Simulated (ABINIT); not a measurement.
# SnS (Pnma): modes at Γ and the response to a field

Which modes does SnS (Pnma) have at the zone centre?

Main program and level: ABINIT 10.8.3; DFT LDA, scalar-relativistic, plane waves, HGH norm-conserving pseudopotentials.

This is a report of a sequence of runs, with most program output left out.

### Step 1. The structure

It takes space group Pnma (No. 62, orthorhombic). The conventional cell has a = 11.200 Å, b = 3.987 Å, c = 4.334 Å, α = 90.00°, β = 90.00°, γ = 90.00°. Nearest to Sn lie 3 S at 2.63 to 2.67 Å. Nearest to S lie 3 Sn at 2.63 to 2.67 Å. Farther neighbours and most contacts between anions are not listed.

### Step 2. A first look

A first run with smearing and empty bands tells whether the crystal has a gap, which decides between fixed occupations and smearing later on.

probe.abi

```
# ground state
tolvrs 1.0d-08
prtden 1
prtwf 1

# basis, mesh and filling
ecut 24.0
ixc 7
ngkpt 2 4 4
nshiftk 1
shiftk 0.0 0.0 0.0
istwfk *1
occopt 7
tsmear 0.005
nband 29
nstep 100
diemac 9.0
prtebands 0
prtgsr 0
useylm 1

# cell and atoms
acell 21.1649326 7.534338059 8.190073024
rprim 
    1.0 0.0 0.0
    0.0 1.0 0.0
    0.0 0.0 1.0
ntypat 2
znucl 50 16
natom 8
typat 1 1 1 1 2 2 2 2
xred 
    0.1194000000 0.25 0.1198000000
    0.3806000000 0.75 0.6198000000
    0.6194000000 0.25 0.3802000000
    0.8806000000 0.75 0.8802000000
    0.8508000000 0.25 0.4793000000
    0.6492000000 0.75 0.9793000000
    0.3508000000 0.25 0.0207000000
    0.1492000000 0.75 0.5207000000
pp_dirpath "./pseudo"
pseudos "Sn.hgh, S.hgh"
```

Launch:

```bash
> OMP_NUM_THREADS=1 mpirun -n 16 abinit probe.abi > probe.log
```

Wall time 16 s (16 MPI ranks of Arm Neoverse V2, shared host); 4.3 min of CPU time.

Numbers from this step:

| Quantity | Value |
| --- | --- |
| volume per atom | 24.19 Å³ |
| pressure | -2.936 GPa |
| gap on the k-mesh | 0.9415 eV |

A gap of 0.94 eV opens on this mesh, so the crystal is taken as an insulator; the printed pressure holds the stress of the finite basis too.

### Step 3. Relaxing the cell and atoms

The harmonic expansion needs vanishing forces, and a free crystal bears no stress, so cell and atoms are brought to rest. Stress is more sensitive to the basis than forces are: the last 3 Ha under the cutoff are smoothed with ecutsm, and the cutoff is raised above that of the later runs.

relax.abi

```
# relaxation
ionmov 2
optcell 2
dilatmx 1.08
ntime 40
tolmxf 1.0d-05
tolvrs 1.0d-14
prtwf 0
prtden 0
chksymtnons 0

# basis, mesh and filling
ecut 31.0
ecutsm 3.0
ixc 7
ngkpt 2 6 6
nshiftk 1
shiftk 0.0 0.0 0.0
istwfk *1
occopt 1
nband 20
nstep 100
diemac 9.0
prtebands 0
prtgsr 0
useylm 1

# cell and atoms
acell 21.1649326 7.534338059 8.190073024
rprim 
    1.0 0.0 0.0
    0.0 1.0 0.0
    0.0 0.0 1.0
ntypat 2
znucl 50 16
natom 8
typat 1 1 1 1 2 2 2 2
xred 
    0.1194000000 0.25 0.1198000000
    0.3806000000 0.75 0.6198000000
    0.6194000000 0.25 0.3802000000
    0.8806000000 0.75 0.8802000000
    0.8508000000 0.25 0.4793000000
    0.6492000000 0.75 0.9793000000
    0.3508000000 0.25 0.0207000000
    0.1492000000 0.75 0.5207000000
pp_dirpath "./pseudo"
pseudos "Sn.hgh, S.hgh"
```

Launch:

```bash
> OMP_NUM_THREADS=1 mpirun -n 16 abinit relax.abi > relax.log
```

The job ended after 14 min (16 MPI ranks).

The steps of the relaxation (22 of 36):

| step | energy less that of the first step (eV) | largest force (eV/Å) | volume (Å³) |
| --- | --- | --- | --- |
| 1 | 0.0000 | 0.1452 | 193.53 |
| 3 | -0.0621 | 0.1561 | 185.97 |
| 4 | -0.0635 | 0.1400 | 186.02 |
| 6 | -0.0759 | 0.0217 | 183.75 |
| 8 | -0.0769 | 0.0136 | 182.81 |
| 9 | -0.0775 | 0.0164 | 182.55 |
| 11 | -0.0780 | 0.0252 | 182.78 |
| 13 | -0.0782 | 0.0153 | 183.02 |
| 14 | -0.0784 | 0.0098 | 182.99 |
| 16 | -0.0784 | 0.0093 | 182.79 |
| 18 | -0.0784 | 0.0082 | 182.71 |
| 19 | -0.0785 | 0.0073 | 182.65 |
| 21 | -0.0785 | 0.0058 | 182.66 |
| 23 | -0.0786 | 0.0049 | 182.77 |
| 24 | -0.0786 | 0.0051 | 182.79 |
| 26 | -0.0786 | 0.0047 | 182.84 |
| 28 | -0.0786 | 0.0022 | 182.79 |
| 29 | -0.0786 | 0.0025 | 182.73 |
| 31 | -0.0786 | 0.0027 | 182.71 |
| 33 | -0.0786 | 0.0019 | 182.69 |
| 34 | -0.0786 | 0.0015 | 182.69 |
| 36 | -0.0787 | 0.0002 | 182.71 |

| conventional cell, symmetrised | before | after | change |
| --- | --- | --- | --- |
| a (Å) | 11.200 | 10.984 | -1.9 % |
| b (Å) | 3.987 | 3.940 | -1.2 % |
| c (Å) | 4.334 | 4.222 | -2.6 % |
| volume (Å³/atom) | 24.19 | 22.84 | -5.6 % |

The atoms that moved most (Å, as changes of fractional coordinates times the final cell):

| atom | dx | dy | dz | length |
| --- | --- | --- | --- | --- |
| Sn1 | -0.014 | 0.000 | -0.027 | 0.030 |
| Sn2 | 0.014 | 0.000 | -0.027 | 0.030 |
| Sn4 | 0.014 | 0.000 | 0.027 | 0.030 |
| Sn3 | -0.014 | 0.000 | 0.027 | 0.030 |
| S5 | 0.023 | 0.000 | -0.006 | 0.024 |
| S6 | -0.023 | 0.000 | -0.006 | 0.024 |
| S7 | 0.023 | 0.000 | 0.006 | 0.024 |
| S8 | -0.023 | 0.000 | 0.006 | 0.024 |

Read from the output:

- volume per atom: 22.84 Å³
- pressure: 0.001324 GPa

The volume changes by -5.6 % in this run and stands -5.6 % from the first cell.

### Step 4. Self-consistent run for the response

The response is built on these wavefunctions, so the potential is converged far more tightly than an energy would need. The mesh is shifted off Γ, since shifted meshes converge sums over the zone faster.

gs.abi

```
# ground state
tolvrs 1.0d-16
prtden 1
prtwf 1

# basis, mesh and filling
ecut 24.0
ixc 7
ngkpt 2 6 6
nshiftk 1
shiftk 0.5 0.5 0.5
istwfk *1
occopt 1
nband 20
nstep 100
diemac 9.0
prtebands 0
prtgsr 0
useylm 1

# cell and atoms
acell 20.756457 7.445003615 7.978900009
rprim 
    1.0 0.0 0.0
    0.0 1.0 0.0
    0.0 0.0 1.0
ntypat 2
znucl 50 16
natom 8
typat 1 1 1 1 2 2 2 2
xred 
    0.1181686546 0.25 0.1134904483
    0.3818313454 0.75 0.6134904483
    0.6181686546 0.25 0.3865095517
    0.8818313454 0.75 0.8865095517
    0.8528670407 0.25 0.4777708021
    0.6471329593 0.75 0.9777708021
    0.3528670408 0.25 0.0222291979
    0.1471329592 0.75 0.5222291979
pp_dirpath "./pseudo"
pseudos "Sn.hgh, S.hgh"
```

Launch:

```bash
> OMP_NUM_THREADS=1 mpirun -n 16 abinit gs.abi > gs.log
```

Wall time 7.1 s (16 MPI ranks); 1.9 min of CPU time.

This step gave:

* pressure: -0.5374 GPa

The cell stands at -0.54 GPa: the relaxation ran with a smoothed and higher cutoff and on another k mesh.

### Step 5. The gap at rest

Empty bands on the ground state's density check that the gap assumed so far is there in this cell.

gap.abi

```
# empty bands on the ground state's density
iscf -2
getden_filepath "gso_DEN"
tolwfr 1.0d-12
nbdbuf 2
prtwf 0

# basis, mesh and filling
ecut 24.0
ixc 7
ngkpt 2 6 6
nshiftk 1
shiftk 0.0 0.0 0.0
istwfk *1
occopt 1
nband 24
nstep 100
diemac 9.0
prtebands 0
prtgsr 0
useylm 1

# cell and atoms
acell 20.756457 7.445003615 7.978900009
rprim 
    1.0 0.0 0.0
    0.0 1.0 0.0
    0.0 0.0 1.0
ntypat 2
znucl 50 16
natom 8
typat 1 1 1 1 2 2 2 2
xred 
    0.1181686546 0.25 0.1134904483
    0.3818313454 0.75 0.6134904483
    0.6181686546 0.25 0.3865095517
    0.8818313454 0.75 0.8865095517
    0.8528670407 0.25 0.4777708021
    0.6471329593 0.75 0.9777708021
    0.3528670408 0.25 0.0222291979
    0.1471329592 0.75 0.5222291979
pp_dirpath "./pseudo"
pseudos "Sn.hgh, S.hgh"
```

Launch:

```bash
> OMP_NUM_THREADS=1 mpirun -n 16 abinit gap.abi > gap.log
```

It took 9.7 s on 16 MPI ranks; 2.5 min of CPU time.

Read from the output:

```yaml
gap_on_the_k_mesh: 0.6958 eV
```

In this cell the gap on the mesh is 0.70 eV, indirect (smallest direct 0.83 eV), so fixed occupations hold.

### Step 6. Zone-centre response

The derivative of the wavefunctions by k comes first, since the response to a field is built on it; then the field and the displacements that symmetry doesn't supply are solved at q = 0.

It reads the wavefunctions written in step 4.

dfpt_gamma.abi

```
ndtset 2

# common to the responses
getwfk_filepath "gso_WFK"
kptopt 2
nqpt 1
qpt 0.0 0.0 0.0
asr 0
chneut 0

# d/dk
rfelfd1 2
rfdir1 1 1 1
iscf1 -3
tolwfr1 1.0d-20

# displacements, field
rfphon2 1
rfatpol2 1 8
rfdir2 1 1 1
rfelfd2 3
getddk2 1
tolvrs2 1.0d-10
prtwf2 0

# basis, mesh and filling
ecut 24.0
ixc 7
ngkpt 2 6 6
nshiftk 1
shiftk 0.5 0.5 0.5
istwfk *1
occopt 1
nband 20
nstep 100
diemac 9.0
prtebands 0
prtgsr 0
useylm 1

# cell and atoms
acell 20.756457 7.445003615 7.978900009
rprim 
    1.0 0.0 0.0
    0.0 1.0 0.0
    0.0 0.0 1.0
ntypat 2
znucl 50 16
natom 8
typat 1 1 1 1 2 2 2 2
xred 
    0.1181686546 0.25 0.1134904483
    0.3818313454 0.75 0.6134904483
    0.6181686546 0.25 0.3865095517
    0.8818313454 0.75 0.8865095517
    0.8528670407 0.25 0.4777708021
    0.6471329593 0.75 0.9777708021
    0.3528670408 0.25 0.0222291979
    0.1471329592 0.75 0.5222291979
pp_dirpath "./pseudo"
pseudos "Sn.hgh, S.hgh"
```

Launch:

```bash
> OMP_NUM_THREADS=1 mpirun -n 16 abinit dfpt_gamma.abi > dfpt_gamma.log
```

The job ended after 3.1 min (16 MPI ranks).

Numbers from this step:

| Quantity | Value |
| --- | --- |
| miss of the charge sum rule | 1.869 e |
| largest acoustic frequency at the zone centre before the sum rule | 1.98 cm⁻¹ |
| highest optical zone-centre mode (no LO-TO term) | 275.6 cm⁻¹ |
| lowest optical zone-centre mode | 40.23 cm⁻¹ |
| mean high-frequency dielectric constant | 16.81 |
| largest Born charge in size (third of the trace) | 3.930 e |

Born charge (rows field, columns displacement), before the sum rule (e), principal values of the symmetric part by kind of site:

| atom | atoms with these values | low | middle | high | mean |
| --- | --- | --- | --- | --- | --- |
| Sn1 | 4 | 3.42 | 4.02 | 4.35 | 3.93 |
| S5 | 4 | -4.44 | -4.03 | -2.99 | -3.82 |

In full for Sn1:

```
 3.89  0.00  0.04
 0.00  4.35  0.00
-0.53  0.00  3.55
```

High-frequency dielectric tensor:

```
12.77  0.00  0.00
 0.00 20.62  0.00
 0.00  0.00 17.05
```

The acoustic modes at Γ come out as far as 2.0 cm⁻¹ from zero, where they should vanish, a small numerical error; the Born charges miss their sum rule by 1.9 e, too much: mesh or cutoff is short for the field response.

### Step 7. Modes with the sum rule

anaddb reads the merged derivatives, imposes the acoustic sum rule and charge neutrality, and adds the LO-TO term along chosen directions.

anaddb.abi

```
ddb_filepath "gamma_DDB"
output_file "anaddb.abo"
outdata_prefix "anaddb"
asr 1
chneut 1
enunit 2
eivec 1
nph1l 1
qph1l 0.0 0.0 0.0 1.0
dieflag 1
nph2l 3
qph2l 
    1.0 0.0 0.0 0.0
    0.0 0.0 1.0 0.0
    1.0 1.0 1.0 0.0
```

mrgddb.in

```
gamma_DDB
merged
2
dfpt_gammao_DS2_DDB
gso_DDB
```

Launch:

```bash
> mrgddb < mrgddb.in > mrgddb.log
> OMP_NUM_THREADS=1 anaddb anaddb.abi > anaddb.log
```

Wall time 0.52 s (1 thread).

Read from the output:

```
highest optical zone-centre mode (no LO-TO term) : 275.5 cm⁻¹
mean static dielectric constant                  : 41.52
highest mode moved by the LO-TO term             : 280.9 cm⁻¹
```

No LO-TO term; unit eigenvectors of the mass-weighted matrix, from anaddb's displacements. The modes at Γ (shares of kinetic energy by element, %):

| mode | frequency (cm⁻¹) | Sn % | S % |
| --- | --- | --- | --- |
| 1 | 0.0 | 79 | 21 |
| 2 | 0.0 | 79 | 21 |
| 3 | 0.0 | 79 | 21 |
| 4 | 40.2 | 88 | 12 |
| 5 | 48.2 | 83 | 17 |
| 6 | 56.5 | 95 | 5 |
| 7 | 67.9 | 83 | 17 |
| 8 | 67.9 | 95 | 5 |
| 9 | 68.0 | 91 | 9 |
| 10 | 83.5 | 90 | 10 |
| 11 | 93.0 | 80 | 20 |
| 12 | 97.9 | 87 | 13 |
| 13 | 146.8 | 21 | 79 |
| 14 | 167.0 | 17 | 83 |
| 15 | 182.1 | 21 | 79 |
| 16 | 183.6 | 27 | 73 |
| 17 | 195.1 | 26 | 74 |
| 18 | 197.2 | 5 | 95 |
| 19 | 210.9 | 5 | 95 |
| 20 | 218.6 | 9 | 91 |
| 21 | 226.8 | 5 | 95 |
| 22 | 227.1 | 7 | 93 |
| 23 | 227.3 | 8 | 92 |
| 24 | 275.5 | 18 | 82 |

Displacements in mode 4 (40.2 cm⁻¹), the largest set to 1:
```
Sn1  0.23  0.00 -1.00
Sn2 -0.23  0.00 -1.00
Sn3  0.23  0.00  1.00
Sn4 -0.23  0.00  1.00
S5   0.05  0.00  0.73
S6  -0.05  0.00  0.73
S7   0.05  0.00 -0.73
S8  -0.05  0.00 -0.73
```

Displacements in mode 11 (93.0 cm⁻¹), the largest set to 1:
```
Sn1  1.00  0.00  0.10
Sn2 -1.00  0.00  0.10
Sn3  1.00  0.00 -0.10
Sn4 -1.00  0.00 -0.10
S5   0.66  0.00 -0.69
S6  -0.66  0.00 -0.69
S7   0.66  0.00  0.69
S8  -0.66  0.00  0.69
```

Static dielectric tensor (ions relaxed, fixed cell):

```
30.35  0.00  0.00
 0.00 58.90  0.00
 0.00  0.00 35.31
```

Before neutrality was imposed the Born charges missed it by 1.9 e, so ε₀, the LO modes and the intensities above are not converged in mesh or cutoff.

### Step 8. Sum rules set otherwise (asr 0)

Without the rule the raw error of the acoustic modes shows.

anaddb.abi, as its differences from that of step 7:

```diff
@@ -3,4 +3,4 @@
 outdata_prefix "anaddb"
-asr 1
-chneut 1
+asr 0
+chneut 0
 enunit 2
```

mrgddb.in is that of step 7.

Wall time 0.52 s (1 thread).

This step gave:

```yaml
highest_optical_zone_centre_mode_no_lo_to_term: 275.6 cm⁻¹
mean_static_dielectric_constant: 41.28
```

Zone-centre frequencies as printed; negative means imaginary. Modes:

| mode | frequency (cm⁻¹) |
| --- | --- |
| 1 | 0.58 |
| 2 | 1.55 |
| 3 | 1.98 |
| 4 | 40.23 |
| 5 | 48.19 |
| 6 | 56.51 |
| 7 | 67.89 |
| 8 | 67.93 |
| 9 | 67.99 |
| 10 | 83.47 |
| 11 | 93.02 |
| 12 | 97.92 |
| 13 | 146.8 |
| 14 | 167 |
| 15 | 182.1 |
| 16 | 183.6 |
| 17 | 195.1 |
| 18 | 197.2 |
| 19 | 210.9 |
| 20 | 218.6 |
| 21 | 226.8 |
| 22 | 227.1 |
| 23 | 227.3 |
| 24 | 275.6 |

### Step 9. Summary of results

* space group after relaxation: Pnma
* volume per atom: 22.8 Å³
* highest optical zone-centre mode (no LO-TO term): 275.5 cm⁻¹
* lowest optical zone-centre mode: 40.2 cm⁻¹
* highest mode moved by the LO-TO term (probably not converged in the k mesh): 280.9 cm⁻¹
* mean high-frequency dielectric constant (probably not converged in the k mesh): 16.8
* largest Born charge in size (third of the trace) (probably not converged in the k mesh): 3.93 e
* mean static dielectric constant (probably not converged in the k mesh): 41.5
* imaginary optical modes at the zone centre (no q mesh in this session): none

In words: At the LDA level the optical modes of SnS (Pnma) at the zone centre (no LO-TO term) run from 40 to 276 cm⁻¹. The base run prints -0.54 GPa, mostly the error of a finite basis; the relaxation, with a smoothed and higher cutoff, had brought the cell to rest. Along the directions run, the highest mode that the macroscopic field moves lies at 281 cm⁻¹. Lattice motion raises the mean dielectric constant from 16.81 to 41.52. The Born charges miss their sum rule by 1.9 e, a sign that the k mesh or the cutoff is short for the field response. ε∞, the Born charges and what follows from them are probably not converged in the k mesh. These are harmonic frequencies at zero temperature: anharmonic shifts and linewidths and thermal expansion are left out. The HGH files keep few electrons and have no core correction, which is cheap but rough for Sn. The relaxed cell is 6 % smaller in volume than the measured one, and all results belong to that cell.

[Host names and launcher messages were left out of these logs when they were recorded.]

[Logs are printed without paths, hosts, clocks, repeated set-up lines and the standing remarks that a program may print on its own settings, such as how far it seeks lower states.]

[Hosts, paths, dates, database ids (printed as entryN), source tags and the programs' standing remarks are cut or masked in the printed files.]
